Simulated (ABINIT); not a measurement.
A series of runs on MgO (Fm-3m).

Symmetry: Fm-3m, No. 225, cubic system. Conventional cell: a = 4.194 Å, b = 4.194 Å, c = 4.194 Å, α = 90.00°, β = 90.00°, γ = 90.00°. Nearest to Mg lie 6 O at 2.10 Å. Nearest to O lie 6 Mg at 2.10 Å. Farther neighbours and most contacts between anions are not listed.

```xyz
2
Lattice="0.0000 2.0970 2.0970 2.0970 0.0000 2.0970 2.0970 2.0970 0.0000" Properties=species:S:1:pos:R:3 pbc="T T T"
Mg    0.0000    0.0000    0.0000
O     2.0970    2.0970    2.0970
```

The cell and positions are those that the Materials Project relaxed with its own functionals (PBE, PBE+U or r2SCAN), kept fixed.

One G0W0 run on LDA (6×6×6 mesh, 109 bands, screening to 244.9 eV, Godby-Needs plasmon pole) corrected all points of the mesh. The rows give the highest filled level at some of them and its correction, each set counted from its own valence top. Program: ABINIT 10.8.3.

```csv
k point,LDA level (eV),correction (eV)
"(-0.333, 0.500, 0.167)",-1.71,-0.193
"(-0.333, 0.333, 0.167)",-1.294,-0.157
"(0.333, 0.333, 0.000)",-1.076,-0.133
"(0.500, 0.167, 0.000)",-0.8559,-0.114
"(-0.167, 0.167, 0.000)",-0.3209,-0.052
Γ,0,0.000
```

**Question.** Fit the values against the LDA level by a straight line and predict the withheld point, (0.333, 0.000, 0.000) (LDA level = -0.5081). How good is the prediction?

Least squares: the means are x = -0.8762 and y = -0.108 eV; Σ(x − x̄)(y − ȳ) = 0.2219 and Σ(x − x̄)² = 1.986, so the slope is 0.1117.

correction: -0.010 +0.1117 x eV, with an r.m.s. residual of 0.007 eV. It predicts -0.067 eV; the run gave -0.075 eV, a miss of −0.008 eV, 4 % of the range of the series. The prediction is good.

A rigid shift has slope zero. Here the highest filled band is stretched by 11.2 %, and over these points the correction spans 0.19 eV.

Limits: not at the basis limit.

Measured cost of this study's runs, whether or not they are used above (ABINIT, LDA, MgO, 2 atoms, cutoff 38 Ha), all on 8 MPI ranks of Arm Neoverse V2, shared host:

| run | k-mesh | bands | screening cutoff | frequencies | wall time |
| --- | --- | --- | --- | --- | --- |
| SCF | 8×8×8 | – | – | – | 2.9 s |
| states at fixed density | 6×6×6 | 117 | – | – | 7.1 s |
| screening | 6×6×6 | 109 | 9 Ha | plasmon pole | 39 s |
| G0W0 self-energy | 6×6×6 | 109 | 9 Ha | plasmon pole | 3.7 min |

Each time is that of one step. Some steps read the files of earlier runs, which need not all be listed here.

[Paths, hosts, dates, memory and timing lines, banners, echoed tables and standing remarks are left out of the program output.]

[Logs are printed without paths, hosts, clocks, repeated set-up lines and the standing remarks that a program may print on its own settings, such as how far it seeks lower states.]

[Runs of the session that timed out or met a known fault of the program may be left out.]

[Hosts, paths, dates, database ids (printed as entryN), source tags and the programs' standing remarks are cut or masked in the printed files.]

[G0W0 gaps are taken among the corrected bands and points alone; a level outside them can change the order at an edge.]

[Where the unnamed code stands beside ABINIT at settings called matched, ABINIT's density can come from a denser mesh and the files from another edition; pairs whose starting gaps differed by over 0.03 eV were left out, so agreement reads better than it is.]
